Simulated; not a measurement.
# C_i (6-fold void) in C (Fd-3m), charge −2

Wanted: the geometry of C_i (6-fold void) at charge −2 in C (Fd-3m), and the states that it brings. We take a cell of 128 host atoms with 1 C put in.

Method: plane-wave PAW DFT, PBEsol; relaxation and single points of a defect supercell at fixed charge in a uniform background.

## Step 1: The structure

The cell holds 129 atoms: 129 C. Cell: a = 10.052 Å, b = 10.052 Å, c = 10.052 Å, α = 60.0°, β = 60.0°, γ = 60.0°. It derives from C (space group Fd-3m). Nearest the centre at fractional (0.531, 0.156, 0.656): C129 at 0.00 Å, C72 at 1.47 Å, C71 at 1.47 Å, C77 at 1.47 Å, C79 at 1.47 Å, C78 at 1.47 Å, C70 at 1.47 Å, C46 at 2.31 Å. The cell carries charge −2.

Known beforehand: the electronic dielectric constant, 5.87, and the static one, 5.87, from a response run on this crystal (DFPT, PBEsol) at that run's own cell.

The cell's shortest repeat is 10.1 Å.

## Step 2: Relaxation, PBEsol

Random displacements of about 0.05 Å break the site symmetry at the start, so that the relaxation can reach a distorted minimum if there is one. Forces are taken at one point at (¼, ¼, ¼). The cell holds 2 electrons more than the neutral one, with a uniform background that keeps it neutral on the whole.

Input file qm2.relax/input.yaml:

```yaml
crystal:
  lattice:
    - [0.0, 1.77688093, 1.77688093]
    - [1.77688093, 0.0, 1.77688093]
    - [1.77688093, 1.77688093, 0.0]
  atoms:
    - { symbol: C, position: [0.0, 0.0, 0.0] }
    - { symbol: C, position: [0.25, 0.25, 0.25] }
  supercell: [4, 4, 4]
  defects:
    - { interstitial: { symbol: C, position: [0.53125, 0.15625, 0.65625] } }
total_charge: -2
basis:
  ecutwfc: 420
  xc_grid: 2
hamiltonian:
  xc: pbesol
  pseudopotentials: { kind: paw, paw: { folder: soft_1 }, xc_functional: pbe }
kpoints:
  mp_grid: { grid: [1, 1, 1], shift: [0.25, 0.25, 0.25] }
scf:
  occupations: { method: fixed }
  max_iter: 60
output:
  forces: true
  charged_corrections: { epsilon: 5.87, static_epsilon: 5.87 }
relax:
  f_tol: 0.02
  max_steps: 80
  random_displacement: { amplitude: 0.05, seed: 7004 }
checkpoint:
  write: "../qm2.relax.run"
  compress: false
  write_wavefunctions: true
  write_every: 100000
```

Run with:

```console
dft run input.yaml --threads 4 --pin off --max-ram 15073MiB --backend cpu --events-out ev --progress --plain --runs-dir out
```

Numbers of over 12 decimals in the logs are rounded to 6 here.

Log:

```text
[... repeated set-up lines and file paths are left out, and long positions are rounded to six places ...]
Engine: dft, aarch64-unknown-linux-gnu
Pseudopotentials: kind: paw
Pseudopotential: C, paw, valence charge 4, recommended cutoff 420 eV (normal), soft_1/C.paw
Functional definition: PBEsol
  exchange = pbesol_x
  correlation = pbesol_c
Crystal: 129 atoms, lattice volume = 718.100 Å³
Basis set: ecut = 420 eV, 14163 PW (Γ), exchange–correlation on 144×144×144 points (8 copies of the dense FFT grid, shifted against one another)
Bands: 388, of which v1, the nominal top of the filled ones, is band 259 counted from 1 (258 counted from 0)
Symmetry: 1 space group operations
k-points: 1
Non-local potential: C, projectors of the file, l = 0: 2, l = 1: 2, l = 2: 1
PAW form: soft (Blöchl's): semilocal exchange-correlation on the pseudo side does not see the compensation charge
PAW frozen core: C, regenerated for the run's functional, and the local potential with it (the file was generated under x = pbe(κ = 0.804, μ = 0.219515), c = pbe(β = 0.066725))
PAW one-centre angular grid: C, 110 points (default); XC on 64 Gauss nodes
Initial density: superposition of atomic densities (chi_scale 0.1, normalization cell)
Initial wavefunctions: pseudopotential atomic-orbital guess
Functional: x = pbesol(κ = 0.804, μ = 0.123457), c = pbesol(β = 0.046)
SCF iter   1: F=—  HF=-31792.628907 eV  |F-HF|=—  |Δ(HF+E_count)|=         —  Δρ=1.41e-1  dr2=1.04e2  ethr=3.10e-3  ⟨swp⟩=4.0  Hψ=1319  notcnv=0  defer=120
preconditioner: auto → Resta (q_TF=auto, 2.584 Å⁻¹)  ε∞=4.3  [insulator: Δε(μ)=0.113 eV  Ē_g=17.262 eV  n_scr=180 (ndim 8)  ℏωp=31.5 eV  f_vac=0.000  ε∞_Penn≈4.3]
SCF iter   2: F=—  HF=-31765.346400 eV  |F-HF|=—  |Δ(HF+E_count)|=    2.73e1  Δρ=7.55e-2  dr2=2.99e1  ethr=3.10e-3  ⟨swp⟩=3.0  Hψ=669  notcnv=0  defer=125
SCF iter   3: F=—  HF=-31755.494303 eV  |F-HF|=—  |Δ(HF+E_count)|=    9.85e0  Δρ=2.48e-2  dr2=9.11e0  ethr=3.10e-3  ⟨swp⟩=3.0  Hψ=664  notcnv=0  defer=120
SCF iter   4: F=—  HF=-31754.004224 eV  |F-HF|=—  |Δ(HF+E_count)|=    1.49e0  Δρ=6.00e-3  dr2=1.66e-1  ethr=1.76e-3  ⟨swp⟩=3.0  Hψ=404  notcnv=0  defer=125
SCF iter   5: F=—  HF=-31754.078582 eV  |F-HF|=—  |Δ(HF+E_count)|=   7.44e-2  Δρ=4.95e-3  dr2=1.99e-1  ethr=3.20e-5  ⟨swp⟩=3.0  Hψ=659  notcnv=0  defer=127
SCF iter   6: F=—  HF=-31754.058807 eV  |F-HF|=—  |Δ(HF+E_count)|=   1.98e-2  Δρ=1.11e-3  dr2=1.19e-2  ethr=3.20e-5  ⟨swp⟩=3.0  Hψ=381  notcnv=0  defer=127
SCF iter   7: F=—  HF=-31754.058131 eV  |F-HF|=—  |Δ(HF+E_count)|=   6.76e-4  Δρ=6.66e-4  dr2=3.01e-3  ethr=2.29e-6  ⟨swp⟩=3.0  Hψ=533  notcnv=0  defer=127
SCF iter   8: F=—  HF=-31754.057255 eV  |F-HF|=—  |Δ(HF+E_count)|=   8.76e-4  Δρ=1.39e-4  dr2=9.88e-5  ethr=5.81e-7  ⟨swp⟩=2.0  Hψ=391  notcnv=0  defer=126
SCF iter   9: F=-31754.057269 eV  HF=-31754.057273 eV  |F-HF|=4.35e-6  |Δ(HF+E_count)|=   1.82e-5  Δρ=3.96e-5  dr2=8.61e-6  ethr=1.93e-9  ⟨swp⟩=3.0  Hψ=1223  notcnv=0
SCF 1 converged in 9 iterations: F = -31754.057269 eV  dr2 = 8.61e-6
  greatest PAW one-centre occupation: 0.725 electrons in one spin orbital (limit 2), on the C atom at site 128 (counted from 0), in its partial waves of l = 0
relax step   1: F+E_penalty+E_count = -31754.05726873 eV  Δ(F+E_penalty+E_count) = +0.000e0 eV  max|allowed force component| = 7.467e0 eV/Å  Δτ_max = 0.0000 Å  (9 SCF iters, dr2 threshold 1.00e-5 eV, accepted)
[... the SCF cycles and remarks between the steps are left out from here to the last step ...]
relax step   2: F+E_penalty+E_count = -31761.14185853 eV  Δ(F+E_penalty+E_count) = -7.085e0 eV  max|allowed force component| = 5.382e0 eV/Å  Δτ_max = 0.0676 Å  (6 SCF iters, dr2 threshold 1.00e-4 eV, accepted)
relax step   3: F+E_penalty+E_count = -31765.88214256 eV  Δ(F+E_penalty+E_count) = -4.740e0 eV  max|allowed force component| = 5.891e0 eV/Å  Δτ_max = 0.2000 Å  (6 SCF iters, dr2 threshold 1.00e-4 eV, accepted)
relax step   4: F+E_penalty+E_count = -31767.39633519 eV  Δ(F+E_penalty+E_count) = -1.514e0 eV  max|allowed force component| = 4.306e0 eV/Å  Δτ_max = 0.1925 Å  (6 SCF iters, dr2 threshold 1.00e-4 eV, accepted)
relax step   5: F+E_penalty+E_count = -31768.90360885 eV  Δ(F+E_penalty+E_count) = -1.507e0 eV  max|allowed force component| = 2.286e0 eV/Å  Δτ_max = 0.2000 Å  (6 SCF iters, dr2 threshold 1.00e-4 eV, accepted)
relax step   6: F+E_penalty+E_count = -31768.50792179 eV  Δ(F+E_penalty+E_count) = +3.957e-1 eV  max|allowed force component| = 5.172e0 eV/Å  Δτ_max = 0.1937 Å  (6 SCF iters, dr2 threshold 1.00e-4 eV, rejected (line search))
relax step   7: F+E_penalty+E_count = -31769.36474582 eV  Δ(F+E_penalty+E_count) = -4.611e-1 eV  max|allowed force component| = 7.480e-1 eV/Å  Δτ_max = 0.0968 Å  (8 SCF iters, accepted)
relax step   8: F+E_penalty+E_count = -31769.52718125 eV  Δ(F+E_penalty+E_count) = -1.624e-1 eV  max|allowed force component| = 9.407e-1 eV/Å  Δτ_max = 0.1000 Å  (5 SCF iters, dr2 threshold 5.99e-5 eV, accepted)
relax step   9: F+E_penalty+E_count = -31769.67823217 eV  Δ(F+E_penalty+E_count) = -1.511e-1 eV  max|allowed force component| = 1.761e0 eV/Å  Δτ_max = 0.1445 Å  (5 SCF iters, dr2 threshold 9.47e-5 eV, accepted)
relax step  10: F+E_penalty+E_count = -31769.84496623 eV  Δ(F+E_penalty+E_count) = -1.667e-1 eV  max|allowed force component| = 1.372e0 eV/Å  Δτ_max = 0.0359 Å  (5 SCF iters, dr2 threshold 1.00e-4 eV, accepted)
relax step  11: F+E_penalty+E_count = -31770.81639005 eV  Δ(F+E_penalty+E_count) = -9.714e-1 eV  max|allowed force component| = 1.759e0 eV/Å  Δτ_max = 0.2000 Å  (6 SCF iters, dr2 threshold 1.00e-4 eV, accepted)
relax step  12: F+E_penalty+E_count = -31770.17383625 eV  Δ(F+E_penalty+E_count) = +6.426e-1 eV  max|allowed force component| = 5.095e0 eV/Å  Δτ_max = 0.1949 Å  (6 SCF iters, dr2 threshold 1.00e-4 eV, rejected (line search))
relax step  13: F+E_penalty+E_count = -31771.26556604 eV  Δ(F+E_penalty+E_count) = -4.492e-1 eV  max|allowed force component| = 8.832e-1 eV/Å  Δτ_max = 0.0974 Å  (8 SCF iters, accepted)
relax step  14: F+E_penalty+E_count = -31771.12747102 eV  Δ(F+E_penalty+E_count) = +1.381e-1 eV  max|allowed force component| = 4.089e0 eV/Å  Δτ_max = 0.0705 Å  (5 SCF iters, dr2 threshold 1.00e-4 eV, rejected (line search))
relax step  15: F+E_penalty+E_count = -31771.30443005 eV  Δ(F+E_penalty+E_count) = -3.886e-2 eV  max|allowed force component| = 2.681e-1 eV/Å  Δτ_max = 0.0343 Å  (7 SCF iters, accepted)
relax step  16: F+E_penalty+E_count = -31771.31709296 eV  Δ(F+E_penalty+E_count) = -1.266e-2 eV  max|allowed force component| = 2.150e-1 eV/Å  Δτ_max = 0.0500 Å  (6 SCF iters, dr2 threshold 6.62e-6 eV, accepted)
relax step  17: F+E_penalty+E_count = -31771.32321479 eV  Δ(F+E_penalty+E_count) = -6.122e-3 eV  max|allowed force component| = 1.061e-1 eV/Å  Δτ_max = 0.0092 Å  (5 SCF iters, dr2 threshold 4.26e-6 eV, accepted)
relax step  18: F+E_penalty+E_count = -31771.32436855 eV  Δ(F+E_penalty+E_count) = -1.154e-3 eV  max|allowed force component| = 6.300e-2 eV/Å  Δτ_max = 0.0087 Å  (4 SCF iters, dr2 threshold 2.74e-6 eV, accepted)
relax step  19: F+E_penalty+E_count = -31771.32481656 eV  Δ(F+E_penalty+E_count) = -4.480e-4 eV  max|allowed force component| = 3.954e-2 eV/Å  Δτ_max = 0.0084 Å  (5 SCF iters, dr2 threshold 9.66e-7 eV, accepted)
relax step  20: F+E_penalty+E_count = -31771.32498890 eV  Δ(F+E_penalty+E_count) = -1.723e-4 eV  max|allowed force component| = 4.082e-2 eV/Å  Δτ_max = 0.0057 Å  (5 SCF iters, dr2 threshold 5.51e-7 eV, accepted)
relax step  21: F+E_penalty+E_count = -31771.32513535 eV  Δ(F+E_penalty+E_count) = -1.464e-4 eV  max|allowed force component| = 4.436e-2 eV/Å  Δτ_max = 0.0053 Å  (4 SCF iters, dr2 threshold 6.56e-7 eV, accepted)
relax step  22: F+E_penalty+E_count = -31771.32538892 eV  Δ(F+E_penalty+E_count) = -2.536e-4 eV  max|allowed force component| = 3.772e-2 eV/Å  Δτ_max = 0.0100 Å  (4 SCF iters, dr2 threshold 1.97e-6 eV, accepted)
relax step  23: F+E_penalty+E_count = -31771.32550259 eV  Δ(F+E_penalty+E_count) = -1.137e-4 eV  max|allowed force component| = 3.508e-2 eV/Å  Δτ_max = 0.0088 Å  (5 SCF iters, dr2 threshold 1.03e-6 eV, accepted)
relax step  24: F+E_penalty+E_count = -31771.32552938 eV  Δ(F+E_penalty+E_count) = -2.678e-5 eV  max|allowed force component| = 6.206e-2 eV/Å  Δτ_max = 0.0033 Å  (4 SCF iters, dr2 threshold 8.90e-7 eV, accepted)
relax step  25: F+E_penalty+E_count = -31771.32557191 eV  Δ(F+E_penalty+E_count) = -4.253e-5 eV  max|allowed force component| = 1.659e-2 eV/Å  Δτ_max = 0.0030 Å  (3 SCF iters, dr2 threshold 3.33e-6 eV, accepted)
iter 1 solved again at ethr=5.96e-10 eV; its pass at ethr=3.10e-3 eV (dr2=3.09e-6 eV) is discarded
SCF iter   1: F=—  HF=-31771.325569 eV  |F-HF|=—  |Δ(HF+E_count)|=         —  Δρ=1.79e-5  dr2=3.10e-6  ethr=5.96e-10  ⟨swp⟩=1.0  Hψ=868  notcnv=0  defer=120
SCF iter   2: F=—  HF=-31771.325574 eV  |F-HF|=—  |Δ(HF+E_count)|=   5.11e-6  Δρ=7.90e-6  dr2=3.43e-7  ethr=5.96e-10  ⟨swp⟩=3.0  Hψ=393  notcnv=0  defer=120
SCF iter   3: F=-31771.325574 eV  HF=-31771.325574 eV  |F-HF|=2.27e-8  |Δ(HF+E_count)|=   4.49e-8  Δρ=4.49e-6  dr2=9.34e-8  ethr=1.93e-11  ⟨swp⟩=5.0  Hψ=909  notcnv=0
SCF 26 converged in 3 iterations: F = -31771.325574 eV  dr2 = 9.34e-8
relax step  26: F+E_penalty+E_count = -31771.32557372 eV  Δ(F+E_penalty+E_count) = -1.814e-6 eV  max|allowed force component| = 1.820e-2 eV/Å  Δτ_max = 0.0000 Å  (3 SCF iters, accepted)
NSCF: frozen V_eff on 1 k-points
the band table was solved once a step of the walk had ended and its energy, with any forces and stress, was formed, with the checks that follow a solve (1857 applications of the Hamiltonian). They found nothing against the state; [...]
SCF converged after 3 iterations
Free energy (F): -31771.325574 eV
Harris-Foulkes:  -31771.325574 eV  (|F-HF|=2.27e-8)
Internal energy: -31771.325574 eV  (E = F + TS)
E sigma→0 (E₀):  -31771.325574 eV
Fermi energy:    16.983862 eV
--- Per-component energies (eV) ---
  E_band       = 2383.532600
  E_kinetic    = 11730.454578
  E_local      = -7096.245199  (includes V_loc(G=0)·N_el)
  E_nonlocal   = 2980.915104
  E_hartree    = 1710.832257
  E_xc         = -6160.490285
  E_vxc        = -7634.647451  (∫ρ·V_xc dr)
  E_paw        = -12403.558153  (= ΣΔE_a)
  E_vpaw       = -1018.610658  (= ΣTr[D̂ρ^β])
  E_aug_tail   = 0.002611  (compensation charges beyond the density's cutoff)
  E_ewald      = -22535.958450
  E_core_change = 2.721963  (= ΣΔE_core)
  E_smearing   = -0.000000  (= −TS)
  E_closure    = -0.000000  (closes the sum)
  E_deformation_potential = -43.957295  (in the stress; not in F)
  Σ components = -31771.325574   (vs F -31771.325574, Δ=0.00e0)
--- Forces (eV/Å), atoms counted from 1 ---
  atom   1  C      0.00210226    -0.00013240    -0.00004398
  atom   2  C      0.00100062    -0.00035822     0.00049731
  [... 37 atoms left out ...]
  atom  40  C      0.00121091    -0.00130102     0.00176593
  [... 5 atoms left out ...]
  atom  46  C      0.00030016    -0.00262526    -0.00419575
  atom  47  C      0.00120015    -0.00088239    -0.00213074
  [... 22 atoms left out ...]
  atom  70  C     -0.00327124     0.00365353     0.00081169
  atom  71  C     -0.00171081     0.00159889    -0.00196563
  atom  72  C      0.00004261    -0.00093624    -0.00018458
  [... 4 atoms left out ...]
  atom  77  C     -0.00274640    -0.01820444     0.00306737
  atom  78  C     -0.00251622     0.00239894     0.00084517
  atom  79  C     -0.00030926     0.00144604     0.00004875
  [... 49 atoms left out ...]
  atom 129  C      0.00182034     0.01708659     0.00044232
  max |Σ_I F_I| component: 1.70e-4 eV/Å
--- Charged-cell corrections in eV (Makov–Payne, q = -2.000 e, ε = 5.870) ---
  F (periodic)     = -31771.325574  (uncorrected; the corrections below are reported, never added to it)
  E_corr1          = +1.582420  (monopole, q²α_M/2εL)
  F Makov-Payne    = -31769.743154  (F + E_corr1; no measured alignment; for a localised charge, not one spread in a band: unchecked)
  no potential alignment in this run, which stands beside a crystal: run the host's input off dft write-host-input, and read the two finished runs by dft place-levels (neither reads a slab, a wire or a sheet, whose cell leaves a vacuum)
--- Band table (eV) ---
  k-point 0: bands = ["-8.0693", "-7.2015", "-6.6460", "-6.6335", [... 380 left out ...] "24.5039", "24.5381", "24.5534", "24.5769"]
--- Relaxed structure (26 steps of the walk, 23 accepted, 0 SCFs on fresh bases) ---
  F+E_penalty+E_count = -31771.32557372 eV   max|allowed force component| = 1.820e-2 eV/Å
  atoms:
    - { symbol: C, position: [0.000272, 0.000147, 0.000737] }
    - { symbol: C, position: [0.062606, 0.062934, 0.063078] }
    [... 37 atoms left out ...]
    - { symbol: C, position: [0.316803, 0.062256, 0.809832] }
    [... 5 atoms left out ...]
    - { symbol: C, position: [0.291441, 0.327445, 0.553149] }
    - { symbol: C, position: [0.254748, 0.251266, 0.742402] }
    [... 22 atoms left out ...]
    - { symbol: C, position: [0.579099, 0.040096, 0.579583] }
    - { symbol: C, position: [0.505419, -0.011289, 0.759202] }
    - { symbol: C, position: [0.566154, 0.057182, 0.819431] }
    [... 4 atoms left out ...]
    - { symbol: C, position: [0.455045, 0.292927, 0.455532] }
    - { symbol: C, position: [0.579059, 0.301507, 0.579539] }
    - { symbol: C, position: [0.505288, 0.246521, 0.759172] }
    [... 49 atoms left out ...]
    - { symbol: C, position: [0.546283, 0.203563, 0.546666] }
```

Elapsed: 5.4 min, on 4 threads of Arm Neoverse V1, shared host; peak memory 1.9 GiB.

Step by step (22 of 26):

```tsv
step	energy less that of the first step (eV)	largest force component (eV/Å)
1	0.0000	7.4667
2	-7.0846	5.3824
3	-11.8249	5.8913
5	-14.8463	2.2861
6	-14.4507	5.1719
7	-15.3075	0.7480
8	-15.4699	0.9407
9	-15.6210	1.7607
11	-16.7591	1.7586
12	-16.1166	5.0953
13	-17.2083	0.8832
14	-17.0702	4.0894
15	-17.2472	0.2681
16	-17.2598	0.2150
18	-17.2671	0.0630
19	-17.2675	0.0395
20	-17.2677	0.0408
21	-17.2679	0.0444
22	-17.2681	0.0377
24	-17.2683	0.0621
25	-17.2683	0.0166
26	-17.2683	0.0182
```

Relaxation steps 6, 12, 14 were tried and not accepted.

The atoms that moved most (Å, from the sites as typed, ahead of the random displacement, the mean shift of all atoms taken out):

```tsv
atom	dx	dy	dz	length
C129	-0.440	-0.672	0.442	0.917
C77	-0.008	-0.636	-0.015	0.636
C78	0.045	0.238	0.039	0.246
C70	-0.035	0.239	-0.042	0.245
C46	0.042	-0.217	-0.044	0.225
C76	-0.038	-0.217	0.035	0.223
C71	-0.012	0.104	-0.043	0.113
C79	0.043	0.102	0.012	0.112
```

The largest force component ends at 0.0182 eV/Å, within the tolerance of 0.02 eV/Å. The energy fell by 17.27 eV, counted from the randomly displaced start.

Neighbours of C129 at the end:

```tsv
atom	distance (Å)
C77	1.296
C70	1.393
C78	1.395
C109	2.187
C79	2.187
C101	2.189
C71	2.189
C76	2.200
C46	2.200
```

Among the bonds that opened: C77–C70 1.54 to 2.19 Å; C77–C78 1.54 to 2.21 Å.

[end of part 1 of 2]

[Logs are printed without paths, hosts, clocks, repeated set-up lines and the standing remarks that a program may print on its own settings, such as how far it seeks lower states.]

[Hosts, paths, dates, database ids (printed as entryN), source tags and the programs' standing remarks are cut or masked in the printed files.]

[A defect's name tells the site on which it was built; relaxed atoms can leave that site.]

[For some hosts the program warned that the k-mesh of the response run may be too coarse for force constants and the static dielectric constant; such warnings are not shown here.]
